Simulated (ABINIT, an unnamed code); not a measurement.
# A GW run on TlBr (Pm-3m) in ABINIT, with inputs changed

A base run on TlBr (Pm-3m), then changed inputs.

Main program and level: ABINIT 10.8.3; PBE and many-body steps on it, plane waves.

## 1. Starting point

Symmetry: Pm-3m, No. 221, cubic system. Conventional cell: a = 3.980 Å, b = 3.980 Å, c = 3.980 Å, α = 90.00°, β = 90.00°, γ = 90.00°. Tl has 8 Br at 3.45 Å nearest. Br has 8 Tl at 3.45 Å nearest. Farther neighbours and most contacts between anions are not listed.

The cell and positions come from the Crystallography Open Database and are kept as given unless a step says otherwise. Spin-orbit coupling is left out unless a step names it.

## 2. Screening, 4×4×4 mesh, 353 bands, screening to 247.6 eV

This step: ABINIT 10.8.3; RPA screening on PBE, plane waves, norm-conserving pseudopotentials.

The RPA dielectric matrix is built and inverted for each q.

Input file run.abi:

```
acell 3*1.0 Angstrom
rprim 
  3.980000000000 0.000000000000 0.000000000000
  0.000000000000 3.980000000000 0.000000000000
  0.000000000000 0.000000000000 3.980000000000
ntypat 2
znucl 81 35
natom 2
typat 1 2
xred 
  0.000000000000 0.000000000000 0.000000000000
  0.500000000000 0.500000000000 0.500000000000
pp_dirpath "pseudos"
pseudos "Tl.upf, Br.upf"
ecut 34
ngkpt 4 4 4
nshiftk 1
shiftk 0 0 0
kptopt 1
chksymbreak 0
istwfk *1
occopt 1
irdwfk 1
optdriver 3
nband 353
ecuteps 9.1
inclvkb 2
awtr 1
symchi 1
indata_prefix "in"
outdata_prefix "out"
tmpdata_prefix "tmp"
```

Command:

```sh
OMP_NUM_THREADS=1 mpirun -n 8 abinit run.abi > log
```

Log:

```text
.Version 10.8.3 of ABINIT. v10.8.2 released Aug 2026.

 Symmetries : space group Pm -3 m (#221); Bravais cP (primitive cubic)
[... echo of the input left out ...]
== DATASET  1 ==================================================================
-   mpi_nproc: 8, omp_nthreads: 1 (-1 if OMP is not activated)

--- !DatasetInfo
iteration_state: {dtset: 1, }
dimensions: {natom: 2, nkpt: 10, mband: 353, nsppol: 1, nspinor: 1, nspden: 1, mpw: 4068, }
cutoff_energies: {ecut:  34.0, pawecutdg:  -1.0, }
electrons: {nelect:   3.80000000E+01, charge:   0.00000000E+00, occopt:   1.00000000E+00, tsmear:   1.00000000E-02, }

 SCREENING: Calculation of the susceptibility and dielectric matrices

 Based on a program developped by R.W. Godby, V. Olevano, G. Onida, and L. Reining.
 Incorporated in ABINIT by V. Olevano, G.-M. Rignanese, and M. Torrent.
.Using double precision arithmetic ; gwpc =  8

[... cell and pseudopotentials left out ...]
--------------------------------------------------------------------------------

 ==== K-mesh for the wavefunctions ====
 Number of points in the irreducible wedge :    10
[... list of points left out ...]
 Together with 48 symmetry operations and time-reversal symmetry
 yields    64 points in the full Brillouin Zone.

 ==== Q-mesh for the screening function ====
 Number of points in the irreducible wedge :    10
[... list of points left out ...]
 Together with 48 symmetry operations and time-reversal symmetry
 yields    64 points in the full Brillouin Zone.

 setmesh: FFT mesh size selected  =    30x   30x   30
          total number of points  =        27000

 vcoul_init : cutoff-mode = AUXILIARY_FUNCTION
 q-points for optical limit:   1
     1)      0.000010    0.000020    0.000030

- screening: taking advantage of time-reversal symmetry
- Maximum band index for partially occupied states nbvw = 19
- Remaining bands to be divided among processors   nbcw = 334
- Number of bands treated by each node ~41

 Number of electrons calculated from density =   38.0000; Expected =   38.0000
 average of density, n =  0.089318
 r_s =    1.3878
 omega_plasma =   28.8287 [eV]

 calculating chi0 at frequencies [eV] :
  1    0.000000E+00    0.000000E+00
  2    0.000000E+00    2.882866E+01

--------------------------------------------------------------------------------
  q-point number  1        q = ( 0.000000, 0.000000, 0.000000) [r.l.u.]
--------------------------------------------------------------------------------
[... chi0 elements left out ...]
 For q-point:  0.000010 0.000020 0.000030
  dielectric constant =   6.5269
  dielectric constant without local fields =   7.5530

  Average fulfillment of the sum rule on Im[epsilon] for q-point    1 :    100.33  [%]
[... wings left out ...]
  q-point number  2        q = ( 0.250000, 0.000000, 0.000000) [r.l.u.]
--------------------------------------------------------------------------------
[... chi0 elements left out ...]
  Average fulfillment of the sum rule on Im[epsilon] for q-point    2 :    112.21  [%]

 [... 8 further q-points ...]
```

Run time: 1.7 min. Hardware: 8 MPI ranks of AMD EPYC 9R45, shared host; peak memory 3.4 GiB.

Numbers from this step:

| Item | Value |
| --- | --- |
| ε∞ with local fields, on this mesh, along the program's q direction | 6.527 |
| the same without local fields | 7.553 |
| plasma frequency | 28.83 eV |
| plane waves in the screening matrix | 587 |

Local fields lower ε∞ by 14 %. On a Γ-centred mesh this coarse the value itself is usually too large, while a short band sum pulls it down.

## 3. Base

The self-energy is evaluated for the states that the input lists, and the levels follow from it, in one-shot runs by the linearised quasiparticle equation.

This step: G0W0 on PBE, plane waves, norm-conserving pseudopotentials.

run.abi: that of step 2 with these lines changed.

```diff
@@ -23,8 +23,17 @@
 irdwfk 1
-optdriver 3
+optdriver 4
 nband 353
+gwcalctyp 0
+ecutsigx 34
+symsigma 1
+nkptgw 2
+kptgw 
+  0.5000000000 0.0000000000 0.0000000000
+  0.0000000000 0.0000000000 0.0000000000
+bdgw 
+  17 22
+  17 21
 ecuteps 9.1
-inclvkb 2
-awtr 1
-symchi 1
+irdscr 1
+ppmodel 1
 indata_prefix "in"
```

Log:

```text
.Version 10.8.3 of ABINIT. v10.8.2 released Aug 2026.

 Symmetries : space group Pm -3 m (#221); Bravais cP (primitive cubic)
[... echo of the input left out ...]
== DATASET  1 ==================================================================
-   mpi_nproc: 8, omp_nthreads: 1 (-1 if OMP is not activated)

--- !DatasetInfo
iteration_state: {dtset: 1, }
dimensions: {natom: 2, nkpt: 10, mband: 353, nsppol: 1, nspinor: 1, nspden: 1, mpw: 4068, }
cutoff_energies: {ecut:  34.0, pawecutdg:  -1.0, }
electrons: {nelect:   3.80000000E+01, charge:   0.00000000E+00, occopt:   1.00000000E+00, tsmear:   1.00000000E-02, }

 SIGMA: Calculation of the GW corrections

 Based on a program developped by R.W. Godby, V. Olevano, G. Onida, and L. Reining.
 Incorporated in ABINIT by V. Olevano, G.-M. Rignanese, and M. Torrent.
.Using double precision arithmetic ; gwpc =  8

[... cell and pseudopotentials left out ...]
--------------------------------------------------------------------------------

 ==== K-mesh for the wavefunctions ====
 Number of points in the irreducible wedge :    10
[... list of points left out ...]
 Together with 48 symmetry operations and time-reversal symmetry
 yields    64 points in the full Brillouin Zone.

 ==== Q-mesh for screening function ====
 Number of points in the irreducible wedge :    10
[... list of points left out ...]
 Together with 48 symmetry operations and time-reversal symmetry
 yields    64 points in the full Brillouin Zone.

 vcoul_init : cutoff-mode = AUXILIARY_FUNCTION
 q-points for optical limit:   1
     1)      0.000010    0.000020    0.000030
 setmesh: FFT mesh size selected  =    40x   40x   40
          total number of points  =        64000

 Number of electrons calculated from density =   38.0000; Expected =   38.0000
 average of density, n =  0.089318
 r_s =    1.3878
 omega_plasma =   28.8287 [eV]

 === KS Band Gaps ===
  >>>> For spin  1
   Minimum direct gap =   1.8625 [eV], located at k-point      :   0.5000  0.0000  0.0000
   Fundamental gap    =   1.8625 [eV], Top of valence bands at :   0.5000  0.0000  0.0000
                                       Bottom of conduction at :   0.5000  0.0000  0.0000
 SIGMA fundamental parameters:
 PLASMON POLE MODEL  1
 number of plane-waves for SigmaX                 3959
 number of plane-waves for SigmaC and W            587
 number of plane-waves for wavefunctions          3959
 number of bands                                   353
 number of independent spin polarizations            1
 number of spinorial components                      1
 number of k-points in IBZ                          10
 number of q-points in IBZ                          10
 number of symmetry operations                      48
 number of k-points in BZ                           64
 number of q-points in BZ                           64
 number of frequencies for dSigma/dE                 9
 frequency step for dSigma/dE [eV]                0.25
 number of omega for Sigma on real axis              0
 max omega for Sigma on real axis  [eV]           0.00
 zcut for avoiding poles [eV]                     0.10

 EPSILON^-1 parameters (SCR file):
 dimension of the eps^-1 matrix on file            587
 dimension of the eps^-1 matrix used               587
 number of plane-waves for wavefunctions          3959
 number of bands                                   353
 number of q-points in IBZ                          10
 number of frequencies                               2
 number of real frequencies                          1
 number of imag frequencies                          1

 matrix elements of self-energy operator (all in [eV])

 Perturbative Calculation

--- !SelfEnergy_ee
iteration_state: {dtset: 1, }
kpoint     : [   0.500,    0.000,    0.000, ]
spin       : 1
KS_gap     :    1.862
QP_gap     :    3.545
Delta_QP_KS:    1.683
data: !SigmaeeData |
     Band     E0 <VxcDFT>   SigX SigC(E0)      Z dSigC/dE  Sig(E)    E-E0       E
       17   3.024 -14.779 -19.802   2.501   0.794  -0.259 -16.782  -2.003   1.020
       18   3.024 -14.779 -19.802   2.501   0.794  -0.259 -16.782  -2.003   1.020
       19   3.826 -14.940 -18.381   1.355   0.806  -0.240 -16.622  -1.682   2.144
       20   5.688  -9.447  -6.169  -3.278   0.832  -0.202  -9.447   0.001   5.689
       21   9.598 -10.016  -5.523  -4.002   0.824  -0.213  -9.611   0.405  10.002
       22   9.598 -10.016  -5.523  -4.002   0.824  -0.213  -9.611   0.405  10.002

--- !SelfEnergy_ee
iteration_state: {dtset: 1, }
kpoint     : [   0.000,    0.000,    0.000, ]
spin       : 1
KS_gap     :    8.321
QP_gap     :   10.423
Delta_QP_KS:    2.102
data: !SigmaeeData |
     Band     E0 <VxcDFT>   SigX SigC(E0)      Z dSigC/dE  Sig(E)    E-E0       E
       17   2.525 -13.885 -18.874   2.533   0.793  -0.261 -15.832  -1.947   0.578
       18   2.525 -13.885 -18.874   2.533   0.793  -0.261 -15.832  -1.947   0.578
       19   2.525 -13.885 -18.874   2.533   0.793  -0.261 -15.832  -1.947   0.578
       20  10.846  -8.544  -4.214  -4.142   0.827  -0.209  -8.389   0.155  11.001
       21  10.846  -8.544  -4.214  -4.142   0.827  -0.209  -8.389   0.155  11.001

== END DATASET(S) ==============================================================
================================================================================

 -outvars: echo values of variables after computation  --------
           etotal      0.0000000000E+00
            nband         353
             nkpt          10
          spgroup         221
 [... the other variables as echoed above ...]

 Calculation completed.
```

The job ended after 73 s (8 MPI ranks; peak memory 4.2 GiB; 9.7 min of CPU time).

Numbers from this step:

| Item | Value |
| --- | --- |
| G0W0 gap on the points computed | 3.545 eV |
| starting gap on the mesh | 1.862 eV |
| k of the valence top | 0.5, 0, 0 |
| k of the conduction bottom | 0.5, 0, 0 |
| Z at the valence top | 0.806 |
| Z at the conduction bottom | 0.832 |
| least direct G0W0 gap on the computed points | 3.545 eV |

The gap on the mesh goes from 1.86 eV to 3.54 eV, a correction of +1.68 eV.

## 4. Exchange cutoff

run.abi: that of step 3 with these lines changed.

```diff
@@ -26,3 +26,3 @@
 gwcalctyp 0
-ecutsigx 34
+ecutsigx 68
 symsigma 1
```

Log:

```text
.Version 10.8.3 of ABINIT. v10.8.2 released Aug 2026.

 Symmetries : space group Pm -3 m (#221); Bravais cP (primitive cubic)
[... echo of the input left out ...]
== DATASET  1 ==================================================================
-   mpi_nproc: 8, omp_nthreads: 1 (-1 if OMP is not activated)

--- !DatasetInfo
iteration_state: {dtset: 1, }
dimensions: {natom: 2, nkpt: 10, mband: 353, nsppol: 1, nspinor: 1, nspden: 1, mpw: 4068, }
cutoff_energies: {ecut:  34.0, pawecutdg:  -1.0, }
electrons: {nelect:   3.80000000E+01, charge:   0.00000000E+00, occopt:   1.00000000E+00, tsmear:   1.00000000E-02, }

 SIGMA: Calculation of the GW corrections

 Based on a program developped by R.W. Godby, V. Olevano, G. Onida, and L. Reining.
 Incorporated in ABINIT by V. Olevano, G.-M. Rignanese, and M. Torrent.
.Using double precision arithmetic ; gwpc =  8

[... cell and pseudopotentials left out ...]
--------------------------------------------------------------------------------

 ==== K-mesh for the wavefunctions ====
 Number of points in the irreducible wedge :    10
[... list of points left out ...]
 Together with 48 symmetry operations and time-reversal symmetry
 yields    64 points in the full Brillouin Zone.

 ==== Q-mesh for screening function ====
 Number of points in the irreducible wedge :    10
[... list of points left out ...]
 Together with 48 symmetry operations and time-reversal symmetry
 yields    64 points in the full Brillouin Zone.

 vcoul_init : cutoff-mode = AUXILIARY_FUNCTION
 q-points for optical limit:   1
     1)      0.000010    0.000020    0.000030
 setmesh: FFT mesh size selected  =    48x   48x   48
          total number of points  =       110592

 Number of electrons calculated from density =   38.0000; Expected =   38.0000
[...]
number of omega for Sigma on real axis              0
 max omega for Sigma on real axis  [eV]           0.00
 zcut for avoiding poles [eV]                     0.10

 EPSILON^-1 parameters (SCR file):
 dimension of the eps^-1 matrix on file            587
 dimension of the eps^-1 matrix used               587
 number of plane-waves for wavefunctions          3959
 number of bands                                   353
 number of q-points in IBZ                          10
 number of frequencies                               2
 number of real frequencies                          1
 number of imag frequencies                          1

 matrix elements of self-energy operator (all in [eV])

 Perturbative Calculation

--- !SelfEnergy_ee
iteration_state: {dtset: 1, }
kpoint     : [   0.500,    0.000,    0.000, ]
spin       : 1
KS_gap     :    1.862
QP_gap     :    3.545
Delta_QP_KS:    1.683
data: !SigmaeeData |
     Band     E0 <VxcDFT>   SigX SigC(E0)      Z dSigC/dE  Sig(E)    E-E0       E
       17   3.024 -14.779 -19.803   2.501   0.794  -0.259 -16.782  -2.004   1.020
       18   3.024 -14.779 -19.803   2.501   0.794  -0.259 -16.782  -2.004   1.020
       19   3.826 -14.940 -18.382   1.355   0.806  -0.240 -16.623  -1.683   2.143
[...]
--- !SelfEnergy_ee
iteration_state: {dtset: 1, }
kpoint     : [   0.000,    0.000,    0.000, ]
spin       : 1
KS_gap     :    8.321
QP_gap     :   10.417
Delta_QP_KS:    2.096
data: !SigmaeeData |
     Band     E0 <VxcDFT>   SigX SigC(E0)      Z dSigC/dE  Sig(E)    E-E0       E
[...]
20  10.846  -8.544  -4.222  -4.142   0.827  -0.209  -8.395   0.149  10.994
       21  10.846  -8.544  -4.222  -4.142   0.827  -0.209  -8.395   0.149  10.994

== END DATASET(S) ==============================================================
================================================================================

 -outvars: echo values of variables after computation  --------
           etotal      0.0000000000E+00
            nband         353
             nkpt          10
          spgroup         221
 [... the other variables as echoed above ...]

 Calculation completed.
```

The job ended after 73 s (8 MPI ranks; peak memory 4.5 GiB).

Numbers from this step:

```yaml
g0w0_gap_on_the_points_computed: 3.545 eV
starting_gap_on_the_mesh: 1.862 eV
k_of_the_valence_top: 0.5, 0, 0
k_of_the_conduction_bottom: 0.5, 0, 0
z_at_the_valence_top: 0.806
z_at_the_conduction_bottom: 0.832
least_direct_g0w0_gap_on_the_computed_points: 3.545 eV
```

## 5. Screening cutoff above the file's

run.abi: that of step 4 with these lines changed.

```diff
@@ -26,3 +26,3 @@
 gwcalctyp 0
-ecutsigx 68
+ecutsigx 34
 symsigma 1
@@ -35,3 +35,3 @@
   17 21
-ecuteps 9.1
+ecuteps 36.4
 irdscr 1
```

Log:

```text
.Version 10.8.3 of ABINIT. v10.8.2 released Aug 2026.

 Symmetries : space group Pm -3 m (#221); Bravais cP (primitive cubic)
[... echo of the input left out ...]
== DATASET  1 ==================================================================
-   mpi_nproc: 8, omp_nthreads: 1 (-1 if OMP is not activated)

--- !DatasetInfo
iteration_state: {dtset: 1, }
dimensions: {natom: 2, nkpt: 10, mband: 353, nsppol: 1, nspinor: 1, nspden: 1, mpw: 4068, }
cutoff_energies: {ecut:  34.0, pawecutdg:  -1.0, }
electrons: {nelect:   3.80000000E+01, charge:   0.00000000E+00, occopt:   1.00000000E+00, tsmear:   1.00000000E-02, }

 SIGMA: Calculation of the GW corrections

 Based on a program developped by R.W. Godby, V. Olevano, G. Onida, and L. Reining.
 Incorporated in ABINIT by V. Olevano, G.-M. Rignanese, and M. Torrent.
.Using double precision arithmetic ; gwpc =  8

[... cell and pseudopotentials left out ...]
--------------------------------------------------------------------------------

 ==== K-mesh for the wavefunctions ====
 Number of points in the irreducible wedge :    10
[... list of points left out ...]
 Together with 48 symmetry operations and time-reversal symmetry
 yields    64 points in the full Brillouin Zone.

 ==== Q-mesh for screening function ====
 Number of points in the irreducible wedge :    10
[... list of points left out ...]
 Together with 48 symmetry operations and time-reversal symmetry
 yields    64 points in the full Brillouin Zone.

 vcoul_init : cutoff-mode = AUXILIARY_FUNCTION
 q-points for optical limit:   1
     1)      0.000010    0.000020    0.000030
 setmesh: FFT mesh size selected  =    40x   40x   40
          total number of points  =        64000

 Number of electrons calculated from density =   38.0000; Expected =   38.0000
[...]
number of omega for Sigma on real axis              0
 max omega for Sigma on real axis  [eV]           0.00
 zcut for avoiding poles [eV]                     0.10

 EPSILON^-1 parameters (SCR file):
 dimension of the eps^-1 matrix on file            587
 dimension of the eps^-1 matrix used               587
 number of plane-waves for wavefunctions          3959
 number of bands                                   353
 number of q-points in IBZ                          10
 number of frequencies                               2
 number of real frequencies                          1
 number of imag frequencies                          1

 matrix elements of self-energy operator (all in [eV])

 Perturbative Calculation

--- !SelfEnergy_ee
iteration_state: {dtset: 1, }
kpoint     : [   0.500,    0.000,    0.000, ]
spin       : 1
KS_gap     :    1.862
QP_gap     :    3.545
Delta_QP_KS:    1.683
data: !SigmaeeData |
     Band     E0 <VxcDFT>   SigX SigC(E0)      Z dSigC/dE  Sig(E)    E-E0       E
       17   3.024 -14.779 -19.802   2.501   0.794  -0.259 -16.782  -2.003   1.020
       18   3.024 -14.779 -19.802   2.501   0.794  -0.259 -16.782  -2.003   1.020
       19   3.826 -14.940 -18.381   1.355   0.806  -0.240 -16.622  -1.682   2.144
[...]
--- !SelfEnergy_ee
iteration_state: {dtset: 1, }
kpoint     : [   0.000,    0.000,    0.000, ]
spin       : 1
KS_gap     :    8.321
QP_gap     :   10.423
Delta_QP_KS:    2.102
data: !SigmaeeData |
     Band     E0 <VxcDFT>   SigX SigC(E0)      Z dSigC/dE  Sig(E)    E-E0       E
[...]
20  10.846  -8.544  -4.214  -4.142   0.827  -0.209  -8.389   0.155  11.001
       21  10.846  -8.544  -4.214  -4.142   0.827  -0.209  -8.389   0.155  11.001

== END DATASET(S) ==============================================================
================================================================================

 -outvars: echo values of variables after computation  --------
           etotal      0.0000000000E+00
            nband         353
             nkpt          10
          spgroup         221
 [... the other variables as echoed above ...]

 Calculation completed.
```

The job ended after 70 s (8 MPI ranks; peak memory 4.2 GiB).

The run ended normally, though the input holds a fault or crude settings.

The fault put into this input: screening cutoff above the file's. It printed a gap of 3.54 eV, the value of the sound run: the program fell back on what its files hold, so an unchanged gap is no proof of convergence.

## 6. Side by side

Times are wall times on 8 MPI ranks of AMD EPYC 9R45, shared host, good to a factor of about two. A run's time includes the screening step that it read.

```csv
run,mesh,bands,screening cutoff (eV),DFT gap (eV),gap on the mesh (eV),direct (eV),ε∞ used,time
base,4×4×4,353,247.6,1.862,3.545,3.545,6.53,2.9 min
exchange cutoff,4×4×4,353,247.6,1.862,3.545,3.545,6.53,2.9 min
```

## 7. What came out

```json
{"base": "3.545 eV", "exchange cutoff": "3.545 eV", "known limits": "not at the basis limit; no spin-orbit coupling; coarse k mesh"}
```

What this shows: Exchange cutoff: no change against base (keys changed: ecutsigx). Bands and cutoff are finite, so the gap is not at the basis limit. The miss can reach some tenths of an eV and take either sign; the mesh is an error of its own. In the G0W0 runs levels were corrected at 2 k points alone, so a gap called «on the mesh» is the least over those, and an edge elsewhere would be missed. The 4×4×4 mesh is coarse for this cell, which bears on the long-range parts of exchange and screening. Where an edge is built on 6p states of lead, bismuth or thallium, scalar-relativistic gaps usually stand too wide, by a few tenths to over one eV. The many-body steps are scalar-relativistic: spin-orbit coupling is not in them.

[Paths, hosts, dates, memory and timing lines, banners, echoed tables and standing remarks are left out of the program output.]

[Logs are printed without paths, hosts, clocks, repeated set-up lines and the standing remarks that a program may print on its own settings, such as how far it seeks lower states.]

[Runs of the session that timed out or met a known fault of the program may be left out.]

[Hosts, paths, dates, database ids (printed as entryN), source tags and the programs' standing remarks are cut or masked in the printed files.]

[G0W0 gaps are taken among the corrected bands and points alone; a level outside them can change the order at an edge.]

[Where the unnamed code stands beside ABINIT at settings called matched, ABINIT's density can come from a denser mesh and the files from another edition; pairs whose starting gaps differed by over 0.03 eV were left out, so agreement reads better than it is.]
